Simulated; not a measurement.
**Charge state −1 of Na_Zn in ZnO (P6_3mc)**

How does the lattice of ZnO (P6_3mc) respond to Na_Zn at charge −1, and which states lie at the filling edge? The model is a cell of 72 host atoms with 1 Zn taken out and 1 Na put in.

Main program and level: unnamed code; plane-wave PAW DFT, PBE; relaxation and single points of a defect supercell at fixed charge in a uniform background.

## 1. The structure

The cell holds 72 atoms: 35 Zn, 36 O and 1 Na. Its edges and angles: a = 9.840 Å, b = 9.840 Å, c = 10.588 Å, α = 90.0°, β = 90.0°, γ = 120.0°. It derives from ZnO (space group P6_3mc). Nearest the centre at fractional (0.444, 0.556, 0.001): Na34 at 0.00 Å, O16 at 2.00 Å, O48 at 2.00 Å, O40 at 2.00 Å, O35 at 2.01 Å, Zn13 at 3.25 Å, Zn45 at 3.25 Å, Zn9 at 3.25 Å. The cell carries charge −1.

Coordinates:

```xyz
72
Lattice="9.8399 0.0000 0.0000 -4.9199 8.5216 0.0000 0.0000 0.0000 10.5879" Properties=species:S:1:pos:R:3 pbc="T T T"
Zn    1.6400    0.9468    2.6547
Zn    0.0000    1.8937    0.0077
O     0.0000    1.8937    2.0146
O     1.6400    0.9468    4.6616
Zn    1.6400    0.9468    7.9487
Zn    0.0000    1.8937    5.3017
O     0.0000    1.8937    7.3085
O     1.6400    0.9468    9.9555
Zn    0.0000    3.7874    2.6547
Zn   -1.6400    4.7342    0.0077
O    -1.6400    4.7342    2.0146
O     0.0000    3.7874    4.6616
Zn    0.0000    3.7874    7.9487
Zn   -1.6400    4.7342    5.3017
O    -1.6400    4.7342    7.3085
O     0.0000    3.7874    9.9555
Zn   -1.6400    6.6279    2.6547
Zn   -3.2800    7.5747    0.0077
O    -3.2800    7.5747    2.0146
O    -1.6400    6.6279    4.6616
Zn   -1.6400    6.6279    7.9487
Zn   -3.2800    7.5747    5.3017
O    -3.2800    7.5747    7.3085
O    -1.6400    6.6279    9.9555
Zn    4.9199    0.9468    2.6547
Zn    3.2800    1.8937    0.0077
O     3.2800    1.8937    2.0146
O     4.9199    0.9468    4.6616
Zn    4.9199    0.9468    7.9487
Zn    3.2800    1.8937    5.3017
O     3.2800    1.8937    7.3085
O     4.9199    0.9468    9.9555
Zn    3.2800    3.7874    2.6547
Na    1.6400    4.7342    0.0077
O     1.6400    4.7342    2.0146
O     3.2800    3.7874    4.6616
Zn    3.2800    3.7874    7.9487
Zn    1.6400    4.7342    5.3017
O     1.6400    4.7342    7.3085
O     3.2800    3.7874    9.9555
Zn    1.6400    6.6279    2.6547
Zn    0.0000    7.5747    0.0077
O     0.0000    7.5747    2.0146
O     1.6400    6.6279    4.6616
Zn    1.6400    6.6279    7.9487
Zn    0.0000    7.5747    5.3017
O     0.0000    7.5747    7.3085
O     1.6400    6.6279    9.9555
Zn    8.1999    0.9468    2.6547
Zn    6.5599    1.8937    0.0077
O     6.5599    1.8937    2.0146
O     8.1999    0.9468    4.6616
Zn    8.1999    0.9468    7.9487
Zn    6.5599    1.8937    5.3017
O     6.5599    1.8937    7.3085
O     8.1999    0.9468    9.9555
Zn    6.5599    3.7874    2.6547
Zn    4.9199    4.7342    0.0077
O     4.9199    4.7342    2.0146
O     6.5599    3.7874    4.6616
Zn    6.5599    3.7874    7.9487
Zn    4.9199    4.7342    5.3017
O     4.9199    4.7342    7.3085
O     6.5599    3.7874    9.9555
Zn    4.9199    6.6279    2.6547
Zn    3.2800    7.5747    0.0077
O     3.2800    7.5747    2.0146
O     4.9199    6.6279    4.6616
Zn    4.9199    6.6279    7.9487
Zn    3.2800    7.5747    5.3017
O     3.2800    7.5747    7.3085
O     4.9199    6.6279    9.9555
```

The host's dielectric constants go in as inputs: (5.21, 5.21, 5.27) for the electrons alone, (10.46, 10.46, 11.47) with the ions, computed on the host (DFPT, PBE).

The cell's shortest repeat is 9.8 Å.

## 2. Geometry, PBE

Each atom starts 0.03 Å or so off its site in a random direction: a symmetric start keeps its symmetry, and would miss off-centre moves and Jahn–Teller distortions. Forces are taken at the zone centre alone. The cell holds 1 electron more than the neutral one, with a uniform background that keeps it neutral on the whole.

qm1.relax_smeared/input.yaml reads:

```yaml
crystal:
  lattice:
    - [3.27996292, 0.0, 0.0]
    - [-1.63998146, 2.84053121, 0.0]
    - [0.0, 0.0, 5.29396839]
  atoms:
    - { symbol: Zn, position: [0.66666667, 0.33333333, 0.50145862] }
    - { symbol: Zn, position: [0.33333333, 0.66666667, 0.00145862] }
    - { symbol: O, position: [0.33333333, 0.66666667, 0.38054138] }
    - { symbol: O, position: [0.66666667, 0.33333333, 0.88054138] }
  supercell: [3, 3, 2]
  defects: [{ substitution: { at: 33, symbol: Na } }]
total_charge: -1
basis:
  ecutwfc: 420
  xc_grid: 2
hamiltonian:
  xc: pbe
  pseudopotentials: { kind: paw, paw: { folder: soft_1 } }
kpoints:
  mp_grid: { grid: [1, 1, 1] }
scf:
  occupations: { method: fermi_dirac, width: 0.01 }
  max_iter: 100
output:
  forces: true
  charged_corrections:
    epsilon: [5.21, 5.21, 5.27]
    static_epsilon: [10.46, 10.46, 11.47]
relax:
  f_tol: 0.008
  max_steps: 80
  random_displacement: { amplitude: 0.03, seed: 5 }
checkpoint:
  write: "../qm1.relax_smeared.run"
  compress: false
  write_wavefunctions: true
  write_every: 100000
```

Launch:

```bash
$ dft run input.yaml --threads 4 --pin off --max-ram 7536MiB --backend cpu --events-out ev --progress --plain --runs-dir out
```

Numbers of over 12 decimals in the logs are rounded to 6 here.

Log:

```text
[... repeated set-up lines and file paths are left out, and long positions are rounded to six places ...]
Engine: dft, aarch64-unknown-linux-gnu
Pseudopotentials: kind: paw
Pseudopotential: Zn, paw, valence charge 12, recommended cutoff 420 eV (normal), soft_1/Zn.paw
Pseudopotential: O, paw, valence charge 6, recommended cutoff 420 eV (normal), soft_1/O.paw
Pseudopotential: Na, paw, valence charge 9, recommended cutoff 420 eV (normal), soft_1/Na.paw
Functional definition: PBE
  parameter kappa = 0.804
  parameter beta = 0.066725
  exchange = pbe_x(kappa = kappa, mu = beta*pi^2/3)
  correlation = pbe_c(beta = beta)
Crystal: 72 atoms, lattice volume = 887.815 Å³
Basis set: ecut = 420 eV, 17399 PW (Γ), exchange–correlation on 144×144×144 points (8 copies of the dense FFT grid, shifted against one another)
Bands: 395, of which v1, the nominal top of the filled ones, is band 323 counted from 1 (322 counted from 0)
Symmetry: 1 space group operations
k-points: 1
Non-local potential: Zn, projectors of the file, l = 0: 2, l = 1: 2, l = 2: 3, l = 3: 1
Non-local potential: O, projectors of the file, l = 0: 2, l = 1: 2, l = 2: 1
Non-local potential: Na, projectors of the file, l = 0: 3, l = 1: 2, l = 2: 1
PAW form: soft (Blöchl's): semilocal exchange-correlation on the pseudo side does not see the compensation charge
PAW one-centre angular grid: Zn, 590 points (default); XC on 64 Gauss nodes
PAW one-centre angular grid: O, 110 points (default); XC on 64 Gauss nodes
PAW one-centre angular grid: Na, 110 points (default); XC on 64 Gauss nodes
Initial density: superposition of atomic densities (chi_scale 0.1, normalization cell, long waves kept (reshape's long-wave potential 0.03 eV rms))
Initial wavefunctions: pseudopotential atomic-orbital guess
Functional: x = pbe(κ = 0.804, μ = 0.219515), c = pbe(β = 0.066725)
SCF iter   1: F=—  HF=-138098.545229 eV  |F-HF|=—  |Δ(HF+E_count)|=         —  Δρ=1.03e-1  dr2=5.28e1  ethr=3.10e-3  ⟨swp⟩=6.0  Hψ=1560  notcnv=0  defer=47
preconditioner: auto → Resta (q_TF=auto, 2.587 Å⁻¹)  ε∞=6.4  [insulator: Δε(μ)=1.117 eV  Ē_g=13.632 eV  σ=0.010 eV  W_gap=1.00  n_scr=242 (ndim 8)  ℏωp=31.6 eV  f_vac=0.001  D(μ)=0.00/eV (n_scr^D=0)  ε∞_Penn≈6.4]
SCF iter   2: F=—  HF=-138085.053969 eV  |F-HF|=—  |Δ(HF+E_count)|=    1.35e1  Δρ=2.42e-2  dr2=5.99e0  ethr=3.10e-3  ⟨swp⟩=2.0  Hψ=787  notcnv=0  defer=63
SCF iter   3: F=—  HF=-138083.195343 eV  |F-HF|=—  |Δ(HF+E_count)|=    1.86e0  Δρ=1.78e-2  dr2=3.40e0  ethr=9.27e-4  ⟨swp⟩=2.0  Hψ=786  notcnv=0  defer=63
SCF iter   4: F=—  HF=-138082.839589 eV  |F-HF|=—  |Δ(HF+E_count)|=   3.56e-1  Δρ=7.62e-3  dr2=5.05e-1  ethr=5.26e-4  ⟨swp⟩=3.0  Hψ=669  notcnv=0  defer=63
SCF iter   5: F=—  HF=-138082.887057 eV  |F-HF|=—  |Δ(HF+E_count)|=   4.75e-2  Δρ=1.98e-3  dr2=5.41e-2  ethr=7.81e-5  ⟨swp⟩=2.0  Hψ=786  notcnv=0  defer=63
SCF iter   6: F=—  HF=-138082.884642 eV  |F-HF|=—  |Δ(HF+E_count)|=   2.42e-3  Δρ=9.34e-4  dr2=7.49e-3  ethr=8.38e-6  ⟨swp⟩=3.0  Hψ=667  notcnv=0  defer=63
SCF iter   7: F=—  HF=-138082.888198 eV  |F-HF|=—  |Δ(HF+E_count)|=   3.56e-3  Δρ=6.31e-4  dr2=2.06e-3  ethr=1.16e-6  ⟨swp⟩=2.0  Hψ=664  notcnv=0  defer=63
SCF iter   8: F=—  HF=-138082.887250 eV  |F-HF|=—  |Δ(HF+E_count)|=   9.48e-4  Δρ=2.32e-4  dr2=3.26e-4  ethr=3.19e-7  ⟨swp⟩=2.0  Hψ=655  notcnv=0  defer=63
SCF iter   9: F=—  HF=-138082.888420 eV  |F-HF|=—  |Δ(HF+E_count)|=   1.17e-3  Δρ=5.56e-5  dr2=3.13e-5  ethr=5.05e-8  ⟨swp⟩=2.0  Hψ=655  notcnv=0  defer=63
SCF iter  10: F=—  HF=-138082.888432 eV  |F-HF|=—  |Δ(HF+E_count)|=   1.18e-5  Δρ=1.96e-5  dr2=4.98e-6  ethr=4.84e-9  ⟨swp⟩=2.0  Hψ=655  notcnv=0  defer=63
SCF iter  11: F=-138082.888435 eV  HF=-138082.888434 eV  |F-HF|=2.76e-7  |Δ(HF+E_count)|=   2.10e-6  Δρ=8.28e-6  dr2=6.71e-7  ethr=2.48e-10  ⟨swp⟩=4.0  Hψ=1367  notcnv=0
SCF 1 converged in 11 iterations: F = -138082.888435 eV  dr2 = 6.71e-7
  greatest PAW one-centre occupation: 1.000 electrons in one spin orbital (limit 2), on the Na atom at site 33 (counted from 0), in its partial waves of l = 0
relax step   1: F+E_penalty+E_count = -138082.88843450 eV  Δ(F+E_penalty+E_count) = +0.000e0 eV  max|allowed force component| = 2.286e0 eV/Å  Δτ_max = 0.0000 Å  (11 SCF iters, dr2 threshold 1.60e-6 eV, accepted)
[... the SCF cycles and remarks between the steps are left out from here to the last step ...]
relax step   2: F+E_penalty+E_count = -138083.59306806 eV  Δ(F+E_penalty+E_count) = -7.046e-1 eV  max|allowed force component| = 1.325e0 eV/Å  Δτ_max = 0.0724 Å  (6 SCF iters, dr2 threshold 1.00e-4 eV, accepted)
relax step   3: F+E_penalty+E_count = -138084.05383439 eV  Δ(F+E_penalty+E_count) = -4.608e-1 eV  max|allowed force component| = 1.013e-1 eV/Å  Δτ_max = 0.1774 Å  (6 SCF iters, dr2 threshold 1.00e-4 eV, accepted)
relax step   4: F+E_penalty+E_count = -138084.05680123 eV  Δ(F+E_penalty+E_count) = -2.967e-3 eV  max|allowed force component| = 1.213e-2 eV/Å  Δτ_max = 0.0212 Å  (7 SCF iters, dr2 threshold 6.41e-7 eV, accepted)
SCF iter   1: F=—  HF=-138084.055992 eV  |F-HF|=—  |Δ(HF+E_count)|=         —  Δρ=1.37e-4  dr2=8.85e-5  ethr=1.05e-7  ⟨swp⟩=5.0  Hψ=976  notcnv=0  defer=63
SCF iter   2: F=—  HF=-138084.056631 eV  |F-HF|=—  |Δ(HF+E_count)|=   6.39e-4  Δρ=7.37e-5  dr2=2.53e-5  ethr=1.37e-8  ⟨swp⟩=2.0  Hψ=776  notcnv=0  defer=63
SCF iter   3: F=—  HF=-138084.056872 eV  |F-HF|=—  |Δ(HF+E_count)|=   2.41e-4  Δρ=3.19e-5  dr2=7.70e-6  ethr=3.92e-9  ⟨swp⟩=2.0  Hψ=655  notcnv=0  defer=63
SCF iter   4: F=—  HF=-138084.056871 eV  |F-HF|=—  |Δ(HF+E_count)|=   1.62e-6  Δρ=5.08e-6  dr2=3.27e-7  ethr=1.19e-9  ⟨swp⟩=2.0  Hψ=654  notcnv=0  defer=63
SCF iter   5: F=—  HF=-138084.056871 eV  |F-HF|=—  |Δ(HF+E_count)|=   1.86e-9  Δρ=3.92e-6  dr2=1.06e-7  ethr=9.91e-12  ⟨swp⟩=4.0  Hψ=1367  notcnv=0
SCF iter   6: F=-138084.056871 eV  HF=-138084.056871 eV  |F-HF|=7.22e-9  |Δ(HF+E_count)|=   3.22e-8  Δρ=1.19e-6  dr2=1.61e-8  ethr=9.91e-12  ⟨swp⟩=4.0  Hψ=1362  notcnv=0
SCF 5 converged in 6 iterations: F = -138084.056871 eV  dr2 = 1.61e-8
relax step   5: F+E_penalty+E_count = -138084.05687062 eV  Δ(F+E_penalty+E_count) = -6.939e-5 eV  max|allowed force component| = 3.097e-3 eV/Å  Δτ_max = 0.0029 Å  (6 SCF iters, accepted)
NSCF: frozen V_eff on 1 k-points
the band table was solved once a step of the walk had ended and its energy, with any forces and stress, was formed, with the checks that follow a solve (1342 applications of the Hamiltonian). They found nothing against the state; [...]
SCF converged after 6 iterations
Free energy (F): -138084.056871 eV
Harris-Foulkes:  -138084.056871 eV  (|F-HF|=7.22e-9)
Internal energy: -138084.056871 eV  (E = F + TS)
E sigma→0 (E₀):  -138084.056871 eV
Fermi energy:    7.060917 eV
--- Per-component energies (eV) ---
  E_band       = 665.631409
  E_kinetic    = 11299.562460
  E_local      = -80627.087356  (includes V_loc(G=0)·N_el)
  E_nonlocal   = 31070.607876
  E_hartree    = 30262.394634
  E_xc         = -5330.939554
  E_vxc        = -5085.372800  (∫ρ·V_xc dr)
  E_paw        = -72672.912780  (= ΣΔE_a)
  E_vpaw       = -16516.881063  (= ΣTr[D̂ρ^β])
  E_aug_tail   = 0.018065  (compensation charges beyond the density's cutoff)
  E_ewald      = -52085.700216
  E_smearing   = -0.000000  (= −TS)
  E_closure    = -0.000000  (closes the sum)
  E_deformation_potential = -13.524336  (in the stress; not in F)
  Σ components = -138084.056871   (vs F -138084.056871, Δ=0.00e0)
--- Forces (eV/Å), atoms counted from 1 ---
  atom   1  Zn    -0.00003725     0.00015197    -0.00000181
  atom   2  Zn    -0.00028296     0.00032617    -0.00027411
  [... 6 atoms left out ...]
  atom   9  Zn    -0.00025260    -0.00021862    -0.00029691
  [... 3 atoms left out ...]
  atom  13  Zn     0.00019518     0.00009261    -0.00018150
  [... 2 atoms left out ...]
  atom  16  O      0.00001826     0.00001875     0.00217015
  [... 17 atoms left out ...]
  atom  34  Na     0.00017449    -0.00009880    -0.00309544
  atom  35  O     -0.00013285     0.00001703     0.00210779
  [... 1 atom left out ...]
  atom  37  Zn    -0.00010482     0.00004587    -0.00008378
  [... 2 atoms left out ...]
  atom  40  O     -0.00007427     0.00008156     0.00217018
  atom  41  Zn    -0.00005117     0.00026205    -0.00025927
  [... 3 atoms left out ...]
  atom  45  Zn    -0.00001508    -0.00017321    -0.00014108
  [... 2 atoms left out ...]
  atom  48  O      0.00005345     0.00011733     0.00199288
  [... 24 atoms left out ...]
  max |Σ_I F_I| component: 1.47e-4 eV/Å
--- Charged-cell corrections in eV (Makov–Payne, q = -1.000 e, ε = [10.460, 10.460, 11.470]) ---
  F (periodic)     = -138084.056871  (uncorrected; the corrections below are reported, never added to it)
  E_corr1          = +0.197995  (monopole, q²α_M/2ε̄L, of the cell on which ε is isotropic)
  F Makov-Payne    = -138083.858876  (F + E_corr1; no measured alignment; for a localised charge, not one spread in a band: unchecked)
  no potential alignment in this run, which stands beside a crystal: run the host's input off dft write-host-input, and read the two finished runs by dft place-levels (neither reads a slab, a wire or a sheet, whose cell leaves a vacuum)
--- Band table (eV) ---
  k-point 0: bands = ["-42.1778", "-14.1632", "-14.1631", "-14.1567", [... 387 left out ...] "15.5005", "15.5252", "15.7567", "15.7567"]
--- Relaxed structure (5 steps of the walk, 5 accepted, 0 SCFs on fresh bases) ---
  F+E_penalty+E_count = -138084.05687062 eV   max|allowed force component| = 3.097e-3 eV/Å
  atoms:
    - { symbol: Zn, position: [0.222445, 0.111529, 0.249487] }
    - { symbol: Zn, position: [0.110868, 0.223679, -0.000393] }
    [... 6 atoms left out ...]
    - { symbol: Zn, position: [0.222254, 0.444390, 0.252835] }
    [... 3 atoms left out ...]
    - { symbol: Zn, position: [0.221192, 0.443857, 0.749872] }
    [... 2 atoms left out ...]
    - { symbol: O, position: [0.202268, 0.434396, 0.932765] }
    [... 17 atoms left out ...]
    - { symbol: Na, position: [0.444405, 0.555464, 0.002012] }
    - { symbol: O, position: [0.444415, 0.555467, 0.212321] }
    [... 1 atom left out ...]
    - { symbol: Zn, position: [0.556018, 0.443858, 0.749872] }
    [... 2 atoms left out ...]
    - { symbol: O, position: [0.565481, 0.434397, 0.932767] }
    - { symbol: Zn, position: [0.555494, 0.777627, 0.252836] }
    [... 3 atoms left out ...]
    - { symbol: Zn, position: [0.556018, 0.778682, 0.749874] }
    [... 2 atoms left out ...]
    - { symbol: O, position: [0.565477, 0.797600, 0.932769] }
    [... 24 atoms left out ...]
```

Run time: 39 s. Hardware: 4 threads of Arm Neoverse V2, shared host; peak memory 1.4 GiB; 2.5 min of CPU time.

Step by step:

| step | energy less that of the first step (eV) | largest force component (eV/Å) |
| --- | --- | --- |
| 1 | 0.0000 | 2.2862 |
| 2 | -0.7046 | 1.3247 |
| 3 | -1.1654 | 0.1013 |
| 4 | -1.1684 | 0.0121 |
| 5 | -1.1684 | 0.0031 |

The atoms that moved most (Å, from the sites as typed, ahead of the random displacement, the mean shift of all atoms taken out):

| atom | dx | dy | dz | length |
| --- | --- | --- | --- | --- |
| O35 | 0.000 | 0.000 | 0.237 | 0.237 |
| O16 | -0.147 | -0.085 | -0.076 | 0.186 |
| O40 | 0.147 | -0.085 | -0.076 | 0.186 |
| O48 | 0.000 | 0.170 | -0.076 | 0.186 |
| O36 | 0.020 | -0.012 | 0.036 | 0.043 |
| O12 | -0.020 | -0.012 | 0.036 | 0.043 |
| O44 | 0.000 | 0.023 | 0.036 | 0.043 |
| O15 | -0.016 | 0.013 | -0.016 | 0.027 |

The largest force component ends at 0.0031 eV/Å, within the tolerance of 0.008 eV/Å. The energy fell by 1.17 eV, counted from the randomly displaced start.

Neighbours of Na34 at the end:

| atom | distance (Å) |
| --- | --- |
| O48 | 2.190 |
| O16 | 2.190 |
| O40 | 2.190 |
| O35 | 2.227 |
| Zn9 | 3.261 |
| Zn41 | 3.261 |
| Zn33 | 3.261 |
| Zn2 | 3.273 |
| Zn10 | 3.274 |
| Zn42 | 3.274 |
| Zn26 | 3.274 |
| Zn66 | 3.274 |
| Zn58 | 3.274 |
| Zn13 | 3.278 |
| Zn45 | 3.278 |
| Zn37 | 3.278 |

(Continued in part 2 of 2.)

[Logs are printed without paths, hosts, clocks, repeated set-up lines and the standing remarks that a program may print on its own settings, such as how far it seeks lower states.]

[Hosts, paths, dates, database ids (printed as entryN), source tags and the programs' standing remarks are cut or masked in the printed files.]

[A defect's name tells the site on which it was built; relaxed atoms can leave that site.]

[For some hosts the program warned that the k-mesh of the response run may be too coarse for force constants and the static dielectric constant; such warnings are not shown here.]
